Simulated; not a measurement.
# Collinear magnetic orders of EuFe2As2, part 2 of 2

Wanted: the moments of EuFe2As2 and the energy of each order that was tried.

Plane-wave spin-polarised DFT; first run at PBE with U = 6 eV on Eu f; each input names its own settings.

So far, largest site moment (μB): step 2 (start 1: ferro +++) 6.93; step 3 (run 2 (antiferro q=(0,0,1/2) +−+−−+)) 6.93; step 4 (start 3: antiferro q=(0,1/2,1/2) +−+−+−) 6.91; step 5 (start 4: antiferro q=(1/2,1/2,0) +−+−+−) 6.93.

In doubt: couplings from runs with rigid moments are approximate, which bears on exchange couplings and what follows from them.

### Step 6. Run 5 (antiferro q=(1/2,1/2,0) +−+−−+)

Level of this step: PBE with U = 6 eV on Eu f; plane-wave spin-polarised DFT, collinear, PAW, self-consistent single point; PAW set soft_1.

This order needs a doubled cell of 10 atoms.

input.yaml

```yaml
crystal:
  lattice:
    - [0.0, 5.5546, 12.059]
    - [2.74915, 2.7773, 12.059]
    - [2.74915, 2.7773, 0.0]
  atoms:
    - { symbol: Eu, position: [0.0, 0.0, 0.0], spin: 7.0 }
    - { symbol: Eu, position: [0.5, 0.0, 0.0], spin: -7.0 }
    - { symbol: Fe, position: [0.0, 0.75, 0.75], spin: 2.8 }
    - { symbol: Fe, position: [0.5, 0.75, 0.75], spin: -2.8 }
    - { symbol: Fe, position: [0.0, 0.25, 0.25], spin: -2.8 }
    - { symbol: Fe, position: [0.5, 0.25, 0.25], spin: 2.8 }
    - { symbol: As, position: [0.0, 0.3632, 0.6368] }
    - { symbol: As, position: [0.5, 0.3632, 0.6368] }
    - { symbol: As, position: [0.0, 0.6368, 0.3632] }
    - { symbol: As, position: [0.5, 0.6368, 0.3632] }
magnetization:
  spin_polarized: true
kpoints:
  mp_grid: { grid: [4, 8, 8] }
hamiltonian:
  xc: pbe
  hubbard:
    sites: [{ species: Eu, l: f, u_eff: 6.0 }]
    projectors: ortho-atomic
  pseudopotentials: { kind: paw, paw: { folder: soft_1 } }
scf:
  occupations: { method: fermi_dirac, width: 0.05 }
  lower_state_search: "off"
checkpoint:
  write: ground.run
  compress: false
  write_wavefunctions: false
  write_every: 100000
```

Run with:

```console
$ dft run input.yaml --threads 4 --pin off --max-ram 8192MiB --backend cpu --events-out ev --progress --plain --runs-dir out
```

Numbers of over 12 decimals in the logs are rounded to 6 here.

Output:

```text
[...]
Crystal: 10 atoms, lattice volume = 184.146 Å³
Basis set: ecut = 420 eV, 3605 PW (Γ)
Bands: 110, of which v1, the nominal top of the filled ones, is band 79 counted from 1 (78 counted from 0)
Symmetry: 4 space group operations
[...]
k-points: 55 of 256 (time reversal used)
[...]
Starting moments: Σ|m| = 25.2 μB on 6 of 10 sites
[...]
k-point 1 ↑: bands = [... 75 lower, 13.1392, 13.6721, 13.7597, 13.7931, 13.8910, 13.9767, 13.9978, 14.4713, ... 27 higher]
  k-point 2 ↑: bands = [... 75 lower, 13.1023, 13.3229, 13.4758, 13.5265, 13.6969, 14.1599, 14.2063, 14.5760, ... 27 higher]
  k-point 54 ↓: bands = [... 75 lower, 13.1917, 13.8914, 13.9044, 13.9123, 13.9477, 14.1254, 14.3826, 14.7438, ... 27 higher]
Occupation matrices written to <dir>
[key lines of the parts left out:]
SCF converged after 89 iterations
Magnetization: 0.0000 μB (79.0000 up, 79.0000 down)
Free energy (F): -54885.017001 eV
Fermi energy:    13.550930 eV
```

It took 6 min on 4 threads of Intel Xeon Platinum 8375C at 2.90GHz (Ice Lake), shared host; peak memory 3.8 GiB.

The run ends antiferromagnetic, with moments up to 6.92 μB, 1.72 meV an atom above the first run in free energy.

### Step 7. Start 6: antiferro q=(0,0,1/2) +−−++−

The cell is doubled to 10 atoms to hold this order.

input.yaml, the sections that differ from step 6:

```yaml
crystal:
  lattice:
    - [0.0, 2.7773, 6.0295]
    - [2.74915, 0.0, 6.0295]
    - [5.4983, 5.5546, 0.0]
  atoms:
    - { symbol: Eu, position: [0.0, 0.0, 0.0], spin: 7.0 }
    - { symbol: Eu, position: [0.0, 0.0, 0.5], spin: -7.0 }
    - { symbol: Fe, position: [0.75, 0.75, 0.375], spin: -2.8 }
    - { symbol: Fe, position: [0.75, 0.75, 0.875], spin: 2.8 }
    - { symbol: Fe, position: [0.25, 0.25, 0.125], spin: 2.8 }
    - { symbol: Fe, position: [0.25, 0.25, 0.625], spin: -2.8 }
    - { symbol: As, position: [0.3632, 0.3632, 0.3184] }
    - { symbol: As, position: [0.3632, 0.3632, 0.8184] }
    - { symbol: As, position: [0.6368, 0.6368, 0.1816] }
    - { symbol: As, position: [0.6368, 0.6368, 0.6816] }
kpoints:
  mp_grid: { grid: [8, 8, 4] }
# magnetization, hamiltonian, scf, checkpoint: as in step 6
```

Output:

```text
[...]
Crystal: 10 atoms, lattice volume = 184.146 Å³
Basis set: ecut = 420 eV, 3603 PW (Γ)
Bands: 110, of which v1, the nominal top of the filled ones, is band 79 counted from 1 (78 counted from 0)
Symmetry: 2 space group operations
[...]
k-points: 132 of 256
[...]
Starting moments: Σ|m| = 25.2 μB on 6 of 10 sites
[...]
Free energy (F): -54885.127856 eV
[...]
Internal energy: -54885.041346 eV  (E = F + TS)
E sigma→0 (E₀):  -54885.084601 eV
Entropy (-TS):   -0.086510 eV (-8.651 meV/atom)
Fermi energy:    13.652402 eV
[...]
Occupation matrices written to <dir>
[key lines of the parts left out:]
SCF converged after 20 iterations
Magnetization: 0.0000 μB (79.0000 up, 79.0000 down)
```

It took 74 s on 4 threads; peak memory 3.8 GiB.

The run ends antiferromagnetic, with moments up to 6.90 μB, 9.36 meV an atom below the first run in free energy.

### Step 8. Ranking

Lowest of the starts tried; no proof of the ground state. Ranking, by row:

| typed order | final state | order kept | energy over the lowest (meV an atom) | energy (meV a magnetic atom) | largest moment (μB) | net moment (μB a cell) | atoms |
| --- | --- | --- | --- | --- | --- | --- | --- |
| antiferro q=(0,1/2,1/2) +-+-+- | antiferromagnetic | yes | 0 | 0 | 6.908 | 0 | 10 |
| antiferro q=(0,0,1/2) +-+--+ | antiferromagnetic | yes | 32.61 | 54.36 | 6.927 | 0 | 10 |
| antiferro q=(0,0,1/2) +--++- | antiferromagnetic | yes | 39.25 | 65.42 | 6.904 | 0 | 10 |
| antiferro q=(1/2,1/2,0) +-+-+- | antiferromagnetic | yes | 39.77 | 66.28 | 6.933 | 0 | 10 |
| ferro +++ | ferromagnetic | yes | 48.61 | 81.02 | 6.932 | 8.451 | 5 |
| antiferro q=(1/2,1/2,0) +-+--+ | antiferromagnetic | yes | 50.34 | 83.89 | 6.924 | 0 | 10 |

### Step 9. Check by the couplings

Couplings from a run on the lowest state (rigid moments), the nearest shells, then any above a tenth of the largest J:

| pair | distance (Å) | mean J (meV) | range within the shell (meV) |
| --- | --- | --- | --- |
| Fe–Fe | 2.75 | 4.66 | 0.29 |
| Fe–Fe | 2.78 | -24.1 | 0 |
| Eu–Fe | 3.59 | -1.01 | 0.66 |
| Eu–Eu | 3.91 | 0.417 | 0 |
| Fe–Fe | 3.91 | -10.9 | 0 |
| Eu–Fe | 5.29 | 0.526 | 0.070 |
| Eu–Fe | 5.32 | 0.488 | 0.094 |
| Eu–Eu | 5.50 | 0.128 | 0 |
| Fe–Fe | 5.55 | -3.73 | 0 |

With E = −Σ J e·e over ordered pairs, summed pair by pair out to 7.69 Å, the orders cost (meV a magnetic atom):

| typed order | self-consistent | from the couplings |
| --- | --- | --- |
| antiferro q=(0,1/2,1/2) +-+-+- | 0.0 | 0.0 |
| antiferro q=(0,0,1/2) +-+--+ | 54.4 | 67.9 |
| antiferro q=(0,0,1/2) +--++- | 65.4 | 75.4 |
| antiferro q=(1/2,1/2,0) +-+-+- | 66.3 | 91.4 |
| ferro +++ | 81.0 | 134.5 |
| antiferro q=(1/2,1/2,0) +-+--+ | 83.9 | 124.6 |

### Step 10. What came out

| Property | Result |
| --- | --- |
| lowest state found | antiferromagnetic (typed antiferro q=(0,1/2,1/2) +−+−+−) |
| largest site moment in that state | 6.91 μB |
| net moment a cell in that state | 0 μB |
| next state | antiferromagnetic, 54.4 meV a magnetic atom higher |

Of the runs that finished, the antiferromagnetic state from the start «antiferro q=(0,1/2,1/2) +−+−+−» lies lowest, with moments up to 6.91 μB, 54 meV a magnetic atom below the next, another antiferromagnetic state. The couplings rank the orders otherwise than the self-consistent runs; why was not tested.

What this leaves open: Only free energies at a smearing of 0.05 eV are compared; with states at the Fermi level the differences shift at zero width. Only 6 distinct collinear end states were compared; further patterns, canted and longer-period orders are not in the ranking. The cell is a database entry; whether it is the phase that this substance takes at low temperature was not checked, so the results belong to this structure alone. The program's own search for lower states was off in the run that this rests on. The 4f shell is half filled, so it carries no orbital moment to first order.

[Logs and program files are shortened in this print: banners, set-up blocks, solver, clock and traceback lines can be left out without a mark of their own.]

[Logs are printed without paths, hosts, clocks, repeated set-up lines and the standing remarks that a program may print on its own settings, such as how far it seeks lower states.]

[Hosts, paths, dates, database ids (printed as entryN), source tags and the programs' standing remarks are cut or masked in the printed files.]

[Where a cell is said to come from a database of computed structures, the database is the Materials Project.]
